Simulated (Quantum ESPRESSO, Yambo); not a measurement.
CdSe (F-43m), treated twice.

```xyz
2
Lattice="0.0000 3.0703 3.0703 3.0703 0.0000 3.0703 3.0703 3.0703 0.0000" Properties=species:S:1:pos:R:3 pbc="T T T"
Cd    0.0000    0.0000    0.0000
Se    4.6054    4.6054    4.6054
```

The cell and positions are those that the Materials Project relaxed with its own functionals (PBE, PBE+U or r2SCAN), kept fixed.

The first (Yambo, G0W0 on PBE, norm-conserving files, 4×4×4 mesh, 169 bands, screening to 142.9 eV, Godby-Needs plasmon pole) moved the gap on the mesh from 0.55 eV to 1.71 eV.

What gap does the second give (Yambo, one-shot Hartree-Fock on PBE, norm-conserving files, 4×4×4 mesh, 169 bands, static)?

7.46 eV, that is +5.75 eV from the first. Without screening, exchange opens the gap far too much.

The 4×4×4 mesh is coarse for this cell, which bears on the long-range parts of exchange and screening.

The norm-conserving file of at least one element keeps a d shell over frozen s and p shells of the same row. Exchange with those shells is missing from the self-energy, an error of 0.3 to 0.9 eV in cases checked, whose sign depends on which edge lies on those atoms.

Measured cost of this study's runs, whether or not they are used above (CdSe, 2 atoms, cutoff 94 Ry), all on 4 MPI ranks of Arm Neoverse N1, shared host:

| program | run | level | k-mesh | bands | wall time |
| --- | --- | --- | --- | --- | --- |
| Quantum ESPRESSO's pw.x | SCF | PBE | 6×6×6 | – | 28 s |
| Quantum ESPRESSO's pw.x | states at fixed density | PBE | 4×4×4 | 389 | 2.2 min |

Each time is that of one step. Some steps read the files of earlier runs, which need not all be listed here.

[Paths, hosts, dates, memory and timing lines, banners, echoed tables and standing remarks are left out of the program output.]

[Logs are printed without paths, hosts, clocks, repeated set-up lines and the standing remarks that a program may print on its own settings, such as how far it seeks lower states.]

[Runs of the session that timed out or met a known fault of the program may be left out.]

[Hosts, paths, dates, database ids (printed as entryN), source tags and the programs' standing remarks are cut or masked in the printed files.]

[This study's Quantum ESPRESSO runs used version 7.5.]
